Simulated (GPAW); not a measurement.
# Cl (Cmce): one start, several treatments of the self-energy

Wanted: the gap of Cl (Cmce) under several approximations, with cost.

Program: GPAW 26.7.0. Level of theory: PBE and many-body steps on it, plane waves. Results are calculated unless marked as measured.

## 1. Starting point

Symmetry: Cmce, No. 64, orthorhombic system. Conventional cell: a = 6.290 Å, b = 4.500 Å, c = 8.210 Å, α = 90.00°, β = 90.00°, γ = 90.00°. Nearest to Cl lie 1 Cl at 2.02 Å.

Coordinates:

```
Cl
1.0
     3.14500   -2.25000    0.00000
     3.14500    2.25000    0.00000
     0.00000    0.00000    8.21000
Cl
4
Direct
  0.87000 0.13000 0.10000
  0.63000 0.37000 0.60000
  0.13000 0.87000 0.90000
  0.37000 0.63000 0.40000
```

The cell and positions come from the Crystallography Open Database and are kept as given unless a step says otherwise.

## 2. Empty states on the mesh, 4×4×2 mesh, 76 bands

This step: GPAW 26.7.0; DFT, PBE, plane waves, PAW.

The sums over transitions need many empty states on a uniform mesh; this step solves for them.

Contents of run.py:

```python
import json
import numpy as np
from gpaw.mpi import world
from gpaw import GPAW

calc = GPAW('gs.gpw').fixed_density(kpts={'size': (4, 4, 2), 'gamma': True},
    nbands=88,
    convergence={'bands': 76},
    txt='nscf.txt')
calc.write('full.gpw', mode='all')
res = {}
kpts = calc.get_ibz_k_points()
res['kpts'] = kpts
res['eigenvalues'] = [calc.get_eigenvalues(kpt=k) for k in range(len(kpts))]
res['n_electrons'] = calc.get_number_of_electrons()

if world.rank == 0:
    with open('result.json', 'w') as f:
        json.dump(res, f, default=lambda x: x.tolist())
```

The run is started by

```sh
mpirun -n 4 gpaw python run.py
```

Numbers of over 12 decimals in the logs are rounded to 6 here.

Log:

```text
Diagonalizing LCAO Hamiltonian
Converting LCAO to pw mode
convergence criteria:
- Maximum integral of absolute [eigenst]ate change: 4e-08 eV^2 / valence electron
maximum number of iterations: 100

SCF iterations
|iter     |     time |      energy | eigst |  dens |
|iter:   1|  |             | +3.79 |       |
|iter:   2|  |             | +2.62 |       |
|iter:   3|  |             | +1.53 |       |
[...]
|iter:  12|  |             | -6.88 |       |
|iter:  13|  |             | -7.33 |       |
|iter:  14|  |             | -7.83c|       |
SCF steps: 14
  __  _  _
 | _ |_)|_||  |
 |__||  | ||/\| - 26.7.0

Input parameters:
  mode=PW(ecut=450.000000),
  convergence={'bands': 76},
  gpts=array([20, 20, 42]),
  kpts=MonkhorstPack(size=(4, 4, 2), gamma=True),
  maxiter=100,
  nbands=88,
  occupations=Occupations(name='fermi-dirac', width=0.001, fixmagmom=False),
  parallel={},
  xc=XC(name='PBE')
# Writing to full.gpw (mode='all')
  [... matrices ...]

timing:  # [seconds]
  Total: 0.071  # ━━━━━━━━━━━━━━━━━━━━━━━━━━━━━━━━━━━━━━━━━━━━━━━━━━━━━━━━━━━
```

Wall time 15 s (4 MPI ranks of Intel Xeon Platinum 8375C at 2.90GHz (Ice Lake), shared host); peak memory 0.79 GiB; 59 s of CPU time.

This step gave:

- gap: 2.490 eV
- k of the valence top: 0.5, 0.5, 0
- k of the conduction bottom: 0, 0, 0
- least direct gap: 2.547 eV
- k points computed: 14
- lowest point of the top converged band, above the valence top: 33.66 eV

On this mesh the gap is 2.490 eV.

## 3. G0W0, Godby-Needs plasmon pole

G0W0 replaces the xc potential by the self-energy, built once from these orbitals. Only a window of levels is corrected, while the sums run over the empty bands that the input names.

This step: G0W0 with a vertex from the rALDA kernel on PBE, plane waves, PAW.

Contents of run.py:

```python
import json
import numpy as np
from gpaw.mpi import world
from gpaw.response.g0w0 import G0W0

gw = G0W0('full.gpw',
    filename='gw',
    kpts=[0, 12],
    bands=(12, 16),
    ecut=40,
    nbands=66,
    integrate_gamma='WS',
    ppa=True,
    xc='rALDA',
    fxc_mode=None,
    fxc_modes=['GWP', 'GWS', 'GWG'],
    do_GW_too=True)
gw.calculate()
res = {mode: {k: v for k, v in r.items() if k != 'sigma_eskwn'}
       for mode, r in gw.all_results.items()}

if world.rank == 0:
    with open('result.json', 'w') as f:
        json.dump(res, f, default=lambda x: x.tolist())
```

The run is started by

```sh
mpirun -n 4 gpaw python run.py
```

Log:

```text
Using integrator: PointIntegrator
FrequencyGridDescriptor(from 0.000+0.000j to 0.000+27.211j eV, 2 points)
Nonperiodic BCs:  [False False False]
Using integrator: PointIntegrator
FrequencyGridDescriptor(from 0.000+0.000j to 0.000+27.211j eV, 2 points)
Nonperiodic BCs:  [False False False]
  ___  _ _ _
 |   || | | |
 | | || | | |
 |__ ||_____|
 |___|

BZ k-points: Symmetries present (total): 4

  [... matrices ...]
32 k-points: 4 x 4 x 2 Monkhorst-Pack grid + [1/8,1/8,1/4]
14 k-points in the irreducible part of the Brillouin zone
       k-points in crystal coordinates                weights
   0:     0.00000000    0.00000000    0.00000000          1/32
   1:     0.00000000    0.00000000    0.50000000          1/32
   2:     0.25000000   -0.25000000    0.00000000          2/32
   3:     0.25000000   -0.25000000    0.50000000          2/32
   4:     0.25000000    0.00000000    0.00000000          4/32
   5:     0.25000000    0.00000000    0.50000000          4/32
   6:     0.25000000    0.25000000    0.00000000          2/32
   7:     0.25000000    0.25000000    0.50000000          2/32
   8:     0.50000000    0.00000000    0.00000000          2/32
   9:     0.50000000    0.00000000    0.50000000          2/32
          ...
  13:     0.50000000    0.50000000    0.50000000          1/32

Distributing spins, k-points and bands (1 x 2 x 4) over 4 processes
Number of blocks: 1

Quasi particle states:
k-points (IBZ indices): [0, 12]
Band range: (12, 16)
  [... matrices ...]
Computational parameters:
Plane wave cut-off: 40 eV
Number of bands: 66
Coulomb cutoff: None
Broadening: 0.1 eV

fxc modes: GW, GWG, GWP, GWS
Kernel: rALDA
Using Godby-Needs plasmon-pole approximation:
  Fitting energy: i*E0, E0 = 1.000 Hartree
Summing all q:

Calculating screened Coulomb potential
No Coulomb truncation
FrequencyGridDescriptor(from 0.000+0.000j to 0.000+27.211j eV, 2 points)
Removing empty qpoint cache files...

Calculating chi0 body with:
    Ground state adapter containing:
    Number of spins: 1
    Number of kpoints: 32
    Number of irreducible kpoints: 14
    Number of completely occupied states: 14
    Number of partially occupied states: 14
    Occupied states memory: 3.5888671875 M / cpu

    Linear response parametrization:
    q_c: [0.0, 0.0, 0.0]
    Number of frequency points: 2
    Planewave cutoff: 40.0
    Number of bands: 66
    Number of planewaves: 61
    Broadening (eta): 1e-06
    comm.size: 4
    kncomm.size: 4
    blockcomm.size: 1

    Memory estimate of potentially large arrays:
        chi0_wGG: 0.113556 M / cpu
Integrating chi0 body.

Symmetries of q_c:
    Direct symmetries (Uq -> q): 4
    Indirect symmetries (TUq -> q): 0
In total 4 allowed symmetries.

  [... matrices ...]
14 groups of equivalent kpoints. 56.25% reduction.

Integral kind: response function
Integrating chi0 head and wings.

Symmetries of q_c:
    Direct symmetries (Uq -> q): 4
    Indirect symmetries (TUq -> q): 0
In total 4 allowed symmetries.

  [... matrices ...]
14 groups of equivalent kpoints. 56.25% reduction.

Integral kind: response function wings
Calculating rALDA kernel at 40.0 eV cutoff
q point 0 complete
q point 1 complete
q point 2 complete
q point 3 complete
q point 4 complete
q point 5 complete
[...]
q point 11 complete
q point 12 complete
q point 13 complete

[... the further q-points ...]

Results:
f:      Occupation numbers
eps:     KS-eigenvalues [eV]
vxc:     KS vxc [eV]
exx:     Exact exchange [eV]
sigma:   Self-energies [eV]
dsigma:  Self-energy derivatives
Z:       Renormalization factors
qp:      QP-energies [eV]

k-point 0 (0): (0.000, 0.000, 0.000)                GWP
band       f     eps     vxc     exx   sigma  dsigma       Z      qp
                                                                  GWP
  12   1.000  -0.359 -17.020 -21.485   3.111  -0.247   0.802  -1.446
  13   1.000  -0.269 -17.277 -21.700   3.123  -0.247   0.802  -1.311
  14   0.000   2.278 -16.854 -11.617  -2.787  -0.235   0.810   4.261
  15   0.000   2.843 -17.627 -11.930  -2.895  -0.246   0.803   5.091
                                                                  GWS
  12   1.000  -0.359 -17.020 -21.485   3.124  -0.219   0.820  -1.459
  13   1.000  -0.269 -17.277 -21.700   3.127  -0.220   0.820  -1.331
[...]
GWG
[...]
GW
[...]
k-point 1 (12): (0.500, 0.500, 0.000)                GWP
band       f     eps     vxc     exx   sigma  dsigma       Z      qp
                                                                  GWP
[...]
GWS
[...]
GWG
[...]
GW
[...]
13   1.000  -0.213 -17.243 -21.644   3.044  -0.232   0.811  -1.314
  14   0.000   2.355 -16.961 -11.598  -2.725  -0.224   0.817   4.509
  15   0.000   2.547 -17.080 -11.630  -2.714  -0.228   0.814   4.775
```

Run time: 89 s. Hardware: 4 MPI ranks; peak memory 2 GiB; 5.9 min of CPU time.

This step gave:

| Property | Result |
| --- | --- |
| gap with the vertex in the polarisability | 5.522 eV |
| gap with the vertex in the self-energy | 5.737 eV |
| gap with the vertex in both | 5.593 eV |
| G0W0 gap on the points computed | 5.665 eV |
| least direct G0W0 gap on the computed points | 5.716 eV |
| Z at the valence top | 0.8114 |
| Z at the conduction bottom | 0.8188 |
| starting gap on the mesh | 2.490 eV |
| k of the valence top | 0.5, 0.5, 0 |
| k of the conduction bottom | 0, 0, 0 |

The gap on the mesh goes from 2.49 eV to 5.66 eV, a correction of +3.17 eV.

## 4. G0W0 with rALDA vertex

Changes to run.py since step 3:

```diff
@@ -9,4 +9,4 @@
     bands=(12, 16),
-    ecut=40,
-    nbands=66,
+    ecut=24,
+    nbands=31,
     integrate_gamma='WS',
@@ -14,5 +14,3 @@
     xc='rALDA',
-    fxc_mode=None,
-    fxc_modes=['GWP', 'GWS', 'GWG'],
-    do_GW_too=True)
+    fxc_mode='GWG')
 gw.calculate()
```

The run is started by

```sh
mpirun -n 4 gpaw python run.py
```

Log:

```text
Using integrator: PointIntegrator
FrequencyGridDescriptor(from 0.000+0.000j to 0.000+27.211j eV, 2 points)
Nonperiodic BCs:  [False False False]
Using integrator: PointIntegrator
FrequencyGridDescriptor(from 0.000+0.000j to 0.000+27.211j eV, 2 points)
Nonperiodic BCs:  [False False False]
  ___  _ _ _
 |   || | | |
 | | || | | |
 |__ ||_____|
 |___|

BZ k-points: Symmetries present (total): 4

  [... matrices ...]
32 k-points: 4 x 4 x 2 Monkhorst-Pack grid + [1/8,1/8,1/4]
14 k-points in the irreducible part of the Brillouin zone
       k-points in crystal coordinates                weights
   0:     0.00000000    0.00000000    0.00000000          1/32
   1:     0.00000000    0.00000000    0.50000000          1/32
   2:     0.25000000   -0.25000000    0.00000000          2/32
[...]
9:     0.50000000    0.00000000    0.50000000          2/32
          ...
  13:     0.50000000    0.50000000    0.50000000          1/32

Distributing spins, k-points and bands (1 x 2 x 4) over 4 processes
Number of blocks: 1

Quasi particle states:
k-points (IBZ indices): [0, 12]
Band range: (12, 16)
  [... matrices ...]
Computational parameters:
Plane wave cut-off: 24 eV
Number of bands: 31
Coulomb cutoff: None
Broadening: 0.1 eV

fxc modes: GWG
Kernel: rALDA
Using Godby-Needs plasmon-pole approximation:
  Fitting energy: i*E0, E0 = 1.000 Hartree
Summing all q:

Calculating screened Coulomb potential
No Coulomb truncation
FrequencyGridDescriptor(from 0.000+0.000j to 0.000+27.211j eV, 2 points)
Removing empty qpoint cache files...

Calculating chi0 body with:
    Ground state adapter containing:
    Number of spins: 1
    Number of kpoints: 32
    Number of irreducible kpoints: 14
    Number of completely occupied states: 14
    Number of partially occupied states: 14
    Occupied states memory: 3.5888671875 M / cpu

    Linear response parametrization:
    q_c: [0.0, 0.0, 0.0]
    Number of frequency points: 2
    Planewave cutoff: 24.0
    Number of bands: 31
    Number of planewaves: 33
    Broadening (eta): 1e-06
    comm.size: 4
    kncomm.size: 4
    blockcomm.size: 1

    Memory estimate of potentially large arrays:
        chi0_wGG: 0.033234 M / cpu
Integrating chi0 body.

Symmetries of q_c:
    Direct symmetries (Uq -> q): 4
    Indirect symmetries (TUq -> q): 0
In total 4 allowed symmetries.

  [... matrices ...]
14 groups of equivalent kpoints. 56.25% reduction.

Integral kind: response function
Integrating chi0 head and wings.

Symmetries of q_c:
    Direct symmetries (Uq -> q): 4
    Indirect symmetries (TUq -> q): 0
In total 4 allowed symmetries.

  [... matrices ...]
14 groups of equivalent kpoints. 56.25% reduction.

Integral kind: response function wings
Calculating rALDA kernel at 24.0 eV cutoff
q point 0 complete
q point 1 complete
q point 2 complete
[...]
q point 12 complete
q point 13 complete

[... the further q-points ...]

Results:
f:      Occupation numbers
eps:     KS-eigenvalues [eV]
vxc:     KS vxc [eV]
exx:     Exact exchange [eV]
sigma:   Self-energies [eV]
dsigma:  Self-energy derivatives
Z:       Renormalization factors
qp:      QP-energies [eV]

k-point 0 (0): (0.000, 0.000, 0.000)                GWG
band       f     eps     vxc     exx   sigma  dsigma       Z      qp
                                                                  GWG
  12   1.000  -0.359 -17.020 -21.485   3.241  -0.222   0.818  -1.361
  13   1.000  -0.269 -17.277 -21.700   3.258  -0.220   0.820  -1.224
  14   0.000   2.278 -16.854 -11.617  -2.074  -0.201   0.833   4.912
[...]
k-point 1 (12): (0.500, 0.500, 0.000)                GWG
band       f     eps     vxc     exx   sigma  dsigma       Z      qp
                                                                  GWG
[...]
14   0.000   2.355 -16.961 -11.598  -2.086  -0.204   0.831   5.077
  15   0.000   2.547 -17.080 -11.630  -2.065  -0.207   0.828   5.351
```

Wall time 25 s (4 MPI ranks); peak memory 1.4 GiB; 97 s of CPU time.

This step gave:

| Quantity | Value |
| --- | --- |
| quasiparticle gap on the points computed | 6.093 eV |
| least direct quasiparticle gap on the computed points | 6.136 eV |
| Z at the valence top | 0.8210 |
| Z at the conduction bottom | 0.8327 |
| starting gap on the mesh | 2.490 eV |
| k of the valence top | 0.5, 0.5, 0 |
| k of the conduction bottom | 0, 0, 0 |

Against G0W0 in GPAW (4×4×2 mesh, 66 bands, screening to 40 eV, Godby-Needs plasmon pole), the gap moves by +0.428 eV.

## 5. Side by side

Times are wall times on 4 MPI ranks of Intel Xeon Platinum 8375C at 2.90GHz (Ice Lake), shared host, good to a factor of about two.

```
                           run   mesh  bands  screening cutoff (eV)  DFT gap (eV)  gap on the mesh (eV)  direct (eV)  time
G0W0, Godby-Needs plasmon pole  4×4×2     66                     40         2.490                 5.665        5.716  89 s
        G0W0 with rALDA vertex  4×4×2     31                     24         2.490                 6.093        6.136  25 s
```

## 6. Summary of results

```
G0W0, Godby-Needs plasmon pole : 5.665 eV
G0W0 with rALDA vertex         : 6.093 eV
known limits                   : not at the basis limit; coarse k mesh
```

In words: G0W0 with rALDA vertex: +0.428 eV against G0W0, Godby-Needs plasmon pole, at other bands or cutoff, so not like for like. With the rALDA kernel as a vertex the gap is 5.52 eV (in the polarisability), 5.74 eV (in the self-energy) and 5.59 eV (in both), against 5.66 eV without. Bands and cutoff are finite, so the gap is not at the basis limit. The miss can reach some tenths of an eV and take either sign; the mesh is an error of its own. These stock PAW sets were not made for GW. In the G0W0 runs levels were corrected at 2 k points alone, so a gap called «on the mesh» is the least over those, and an edge elsewhere would be missed. The 4×4×2 mesh is coarse for this cell, which bears on the long-range parts of exchange and screening. Mesh or cutoff lie under what a gap needs, so these runs test behaviour and cost; their gaps are not to be quoted.

[Paths, hosts, dates, memory and timing lines, banners, echoed tables and standing remarks are left out of the program output.]

[Logs are printed without paths, hosts, clocks, repeated set-up lines and the standing remarks that a program may print on its own settings, such as how far it seeks lower states.]

[Runs of the session that timed out or met a known fault of the program may be left out.]

[Hosts, paths, dates, database ids (printed as entryN), source tags and the programs' standing remarks are cut or masked in the printed files.]
